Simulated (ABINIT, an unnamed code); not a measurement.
# LiH2N (P-42_1m): one start, several treatments of the self-energy, part 2 of 2

Wanted: the gap of LiH2N (P-42_1m) under several approximations, with cost.

ABINIT 10.8.3; LDA and many-body steps on it, plane waves. Known limits of the many-body steps: not at the basis limit; coarse k mesh.

So far. Step 5 (G0W0, von der Linden-Horsch plasmon pole): Against G0W0 in ABINIT (4×4×2 mesh, 49 bands, screening to 114.3 eV, Godby-Needs plasmon pole), the gap moves by +0.138 eV. Step 6 (G0W0, Engel-Farid plasmon pole): Against G0W0 in ABINIT (4×4×2 mesh, 49 bands, screening to 114.3 eV, Godby-Needs plasmon pole), the gap moves by +0.042 eV.

**7. One-shot Hartree-Fock**

This step: one-shot Hartree-Fock on LDA, plane waves, norm-conserving pseudopotentials.

Contents of run.abi:

```
acell 3*1.0 Angstrom
rprim 
  3.549629640000 0.000000000000 0.000000000000
  0.000000000000 3.549629640000 0.000000000000
  0.000000000000 0.000000000000 4.747717750000
ntypat 3
znucl 3 1 7
natom 8
typat 1 1 2 2 2 2 3 3
xred 
  0.500000000000 0.500000000000 0.000000000000
  0.000000000000 0.000000000000 0.000000000000
  0.155680380000 0.655680380000 0.640877360000
  0.344319620000 0.155680380000 0.359122640000
  0.844319620000 0.344319620000 0.640877360000
  0.655680380000 0.844319620000 0.359122640000
  0.000000000000 0.500000000000 0.780522380000
  0.500000000000 0.000000000000 0.219477620000
pp_dirpath "pseudos"
pseudos "Li.upf, H.upf, N.upf"
ecut 36
ngkpt 4 4 2
nshiftk 1
shiftk 0 0 0
kptopt 1
chksymbreak 0
istwfk *1
occopt 1
irdwfk 1
optdriver 4
nband 14
gwcalctyp 5
ecutsigx 36
symsigma 1
nkptgw 1
kptgw 
  0.0000000000 0.0000000000 0.0000000000
bdgw 
  9 12
ixc_sigma 40
fftgw 31
indata_prefix "in"
outdata_prefix "out"
tmpdata_prefix "tmp"
```

Run with:

```sh
$ OMP_NUM_THREADS=1 mpirun -n 4 abinit run.abi > log
```

The log of the run:

```text
.Version 10.8.3 of ABINIT. v10.8.2 released Aug 2026.

 Symmetries : space group P-4 2_1 m (#113); Bravais tP (primitive tetrag.)
[... echo of the input left out ...]
== DATASET  1 ==================================================================
-   mpi_nproc: 4, omp_nthreads: 1 (-1 if OMP is not activated)

--- !DatasetInfo
iteration_state: {dtset: 1, }
dimensions: {natom: 8, nkpt: 12, mband: 14, nsppol: 1, nspinor: 1, nspden: 1, mpw: 4184, }
cutoff_energies: {ecut:  36.0, pawecutdg:  -1.0, }
[...]
10  -0.200 -15.852 -20.254   0.000   1.000   0.000 -20.254  -4.402  -4.602
       11   3.108 -10.318  -5.653   0.000   1.000   0.000  -5.653   4.665   7.773
       12   4.922  -7.800  -3.051   0.000   1.000   0.000  -3.051   4.750   9.671

== END DATASET(S) ==============================================================
================================================================================

 -outvars: echo values of variables after computation  --------
           etotal      0.0000000000E+00
            nband          14
             nkpt          12
          spgroup         113
 [... the other variables as echoed above ...]

 Calculation completed.
```

Numbers from this step:

```
quasiparticle gap on the points computed              : 12.38 eV
starting gap on the mesh                              : 3.308 eV
k of the valence top                                  : 0, 0, 0
k of the conduction bottom                            : 0, 0, 0
least direct quasiparticle gap on the computed points : 12.38 eV
```

Against G0W0 in ABINIT (4×4×2 mesh, 49 bands, screening to 114.3 eV, Godby-Needs plasmon pole), the gap moves by +6.811 eV.

**8. Screening, 4×4×2 mesh, 49 bands, screening to 114.3 eV**

This step: RPA screening on LDA, plane waves, norm-conserving pseudopotentials.

Changes to run.abi since step 7:

```diff
@@ -29,14 +29,14 @@
 irdwfk 1
-optdriver 4
-nband 14
-gwcalctyp 5
-ecutsigx 36
-symsigma 1
-nkptgw 1
-kptgw 
-  0.0000000000 0.0000000000 0.0000000000
-bdgw 
-  9 12
-ixc_sigma 40
-fftgw 31
+optdriver 3
+nband 49
+ecuteps 4.2
+inclvkb 2
+awtr 1
+symchi 1
+gwcalctyp 2
+nfreqre 16
+freqremax 40 eV
+nfreqim 8
+spmeth 1
+nomegasf 120
 indata_prefix "in"
```

The log of the run:

```text
.Version 10.8.3 of ABINIT. v10.8.2 released Aug 2026.

 Symmetries : space group P-4 2_1 m (#113); Bravais tP (primitive tetrag.)
[... echo of the input left out ...]
== DATASET  1 ==================================================================
-   mpi_nproc: 4, omp_nthreads: 1 (-1 if OMP is not activated)

--- !DatasetInfo
iteration_state: {dtset: 1, }
dimensions: {natom: 8, nkpt: 12, mband: 49, nsppol: 1, nspinor: 1, nspden: 1, mpw: 4184, }
cutoff_energies: {ecut:  36.0, pawecutdg:  -1.0, }
electrons: {nelect:   2.00000000E+01, charge:   0.00000000E+00, occopt:   1.00000000E+00, tsmear:   1.00000000E-02, }

 SCREENING: Calculation of the susceptibility and dielectric matrices

 Based on a program developped by R.W. Godby, V. Olevano, G. Onida, and L. Reining.
 Incorporated in ABINIT by V. Olevano, G.-M. Rignanese, and M. Torrent.
.Using double precision arithmetic ; gwpc =  8

[... cell and pseudopotentials left out ...]
--------------------------------------------------------------------------------

 ==== K-mesh for the wavefunctions ====
 Number of points in the irreducible wedge :    12
[... list of points left out ...]
 Together with  8 symmetry operations and time-reversal symmetry
 yields    32 points in the full Brillouin Zone.

 ==== Q-mesh for the screening function ====
 Number of points in the irreducible wedge :    12
[... list of points left out ...]
 Together with  8 symmetry operations and time-reversal symmetry
 yields    32 points in the full Brillouin Zone.

 setmesh: FFT mesh size selected  =    30x   30x   36
          total number of points  =        32400

 vcoul_init : cutoff-mode = AUXILIARY_FUNCTION
 q-points for optical limit:   1
     1)      0.000010    0.000020    0.000030

- screening: taking advantage of time-reversal symmetry
- Maximum band index for partially occupied states nbvw = 10
- Remaining bands to be divided among processors   nbcw = 39
- Number of bands treated by each node ~9

 Number of electrons calculated from density =   20.0000; Expected =   20.0000
 average of density, n =  0.049543
 r_s =    1.6891
 omega_plasma =   21.4707 [eV]

 calculating chi0 at frequencies [eV] :
  1    0.000000E+00    0.000000E+00
  2    2.666667E+00    0.000000E+00
  3    5.333333E+00    0.000000E+00
[...]
23    0.000000E+00    5.468221E+01
 24    0.000000E+00    7.699315E+01

--------------------------------------------------------------------------------
  q-point number  1        q = ( 0.000000, 0.000000, 0.000000) [r.l.u.]
--------------------------------------------------------------------------------
[... chi0 elements left out ...]
  [... further frequencies ...]

 No. of calculated frequencies >  15, stop printing
 For q-point:  0.000010 0.000020 0.000030
  dielectric constant =   2.8013
  dielectric constant without local fields =   3.1164

  Average fulfillment of the sum rule on Im[epsilon] for q-point    1 :     49.34  [%]
[... wings left out ...]
  q-point number  2        q = ( 0.250000, 0.000000, 0.000000) [r.l.u.]
--------------------------------------------------------------------------------
[... chi0 elements left out ...]
  [... further frequencies ...]

 No. of calculated frequencies >  15, stop printing
  Average fulfillment of the sum rule on Im[epsilon] for q-point    2 :     64.73  [%]

 [... 10 further q-points ...]
```

This step gave:

| Item | Value |
| --- | --- |
| ε∞ with local fields, on this mesh, along the program's q direction | 2.801 |
| the same without local fields | 3.116 |
| plasma frequency | 21.47 eV |
| plane waves in the screening matrix | 157 |

**9. G0W0, contour deformation**

This step: G0W0 on LDA, plane waves, norm-conserving pseudopotentials.

Changes to run.abi since step 8:

```diff
@@ -29,14 +29,14 @@
 irdwfk 1
-optdriver 3
+optdriver 4
 nband 49
+gwcalctyp 2
+ecutsigx 36
+symsigma 1
+nkptgw 1
+kptgw 
+  0.0000000000 0.0000000000 0.0000000000
+bdgw 
+  9 12
 ecuteps 4.2
-inclvkb 2
-awtr 1
-symchi 1
-gwcalctyp 2
-nfreqre 16
-freqremax 40 eV
-nfreqim 8
-spmeth 1
-nomegasf 120
+irdscr 1
 indata_prefix "in"
```

The log of the run:

```text
.Version 10.8.3 of ABINIT. v10.8.2 released Aug 2026.

 Symmetries : space group P-4 2_1 m (#113); Bravais tP (primitive tetrag.)
[... echo of the input left out ...]
== DATASET  1 ==================================================================
-   mpi_nproc: 4, omp_nthreads: 1 (-1 if OMP is not activated)

--- !DatasetInfo
iteration_state: {dtset: 1, }
dimensions: {natom: 8, nkpt: 12, mband: 49, nsppol: 1, nspinor: 1, nspden: 1, mpw: 4184, }
cutoff_energies: {ecut:  36.0, pawecutdg:  -1.0, }
[...]
10  -0.200 -15.852 -20.254   3.406   0.769  -0.301 -16.618  -0.765  -0.965
[...]
12   4.922  -7.800  -3.051  -3.098   0.841  -0.190  -6.412   1.388   6.310
       12   0.000   0.000   0.000   0.000   0.000   0.000   0.000   0.000   0.000

== END DATASET(S) ==============================================================
================================================================================

 -outvars: echo values of variables after computation  --------
           etotal      0.0000000000E+00
            nband          49
             nkpt          12
          spgroup         113
 [... the other variables as echoed above ...]

 Calculation completed.
```

This step gave:

* G0W0 gap on the points computed: 5.543 eV
* starting gap on the mesh: 3.308 eV
* k of the valence top: 0, 0, 0
* k of the conduction bottom: 0, 0, 0
* least direct G0W0 gap on the computed points: 5.543 eV

Against G0W0 in ABINIT (4×4×2 mesh, 49 bands, screening to 114.3 eV, Godby-Needs plasmon pole), the gap moves by −0.021 eV.

**10. Side by side**

| run | mesh | bands | screening cutoff (eV) | DFT gap (eV) | gap on the mesh (eV) | direct (eV) | ε∞ used |
| --- | --- | --- | --- | --- | --- | --- | --- |
| G0W0, Godby-Needs plasmon pole | 4×4×2 | 49 | 114.3 | 3.308 | 5.564 | 5.564 | 2.79 |
| G0W0, von der Linden-Horsch plasmon pole | 4×4×2 | 49 | 114.3 | 3.308 | 5.702 | 5.702 | 2.79 |
| G0W0, Engel-Farid plasmon pole | 4×4×2 | 49 | 114.3 | 3.308 | 5.606 | 5.606 | 2.79 |
| one-shot Hartree-Fock | 4×4×2 | - | - | 3.308 | 12.375 | 12.375 | - |
| G0W0, contour deformation | 4×4×2 | 49 | 114.3 | 3.308 | 5.543 | 5.543 | 2.80 |

**11. What came out**

```
G0W0, Godby-Needs plasmon pole           : 5.564 eV
G0W0, von der Linden-Horsch plasmon pole : 5.702 eV
G0W0, Engel-Farid plasmon pole           : 5.606 eV
one-shot Hartree-Fock                    : 12.375 eV
G0W0, contour deformation                : 5.543 eV
known limits                             : not at the basis limit; coarse k mesh
```

**Reading.** G0W0, von der Linden-Horsch plasmon pole: +0.138 eV against G0W0, Godby-Needs plasmon pole. G0W0, Engel-Farid plasmon pole: +0.042 eV against G0W0, Godby-Needs plasmon pole. One-shot Hartree-Fock: +6.811 eV against G0W0, Godby-Needs plasmon pole. G0W0, contour deformation: −0.021 eV against G0W0, Godby-Needs plasmon pole. Bare exchange alone opens the gap to 12.38 eV; against G0W0, correlation takes back 6.81 eV. Bands and cutoff are finite, so the gap is not at the basis limit. The miss can reach some tenths of an eV and take either sign; the mesh is an error of its own. In the G0W0 runs levels were corrected at 1 k point alone, so a gap called «on the mesh» is the least over those, and an edge elsewhere would be missed. The 4×4×2 mesh is coarse for this cell, which bears on the long-range parts of exchange and screening.

[Paths, hosts, dates, memory and timing lines, banners, echoed tables and standing remarks are left out of the program output.]

[Logs are printed without paths, hosts, clocks, repeated set-up lines and the standing remarks that a program may print on its own settings, such as how far it seeks lower states.]

[Runs of the session that timed out or met a known fault of the program may be left out.]

[Hosts, paths, dates, database ids (printed as entryN), source tags and the programs' standing remarks are cut or masked in the printed files.]

[G0W0 gaps are taken among the corrected bands and points alone; a level outside them can change the order at an edge.]

[Where the unnamed code stands beside ABINIT at settings called matched, ABINIT's density can come from a denser mesh and the files from another edition; pairs whose starting gaps differed by over 0.03 eV were left out, so agreement reads better than it is.]
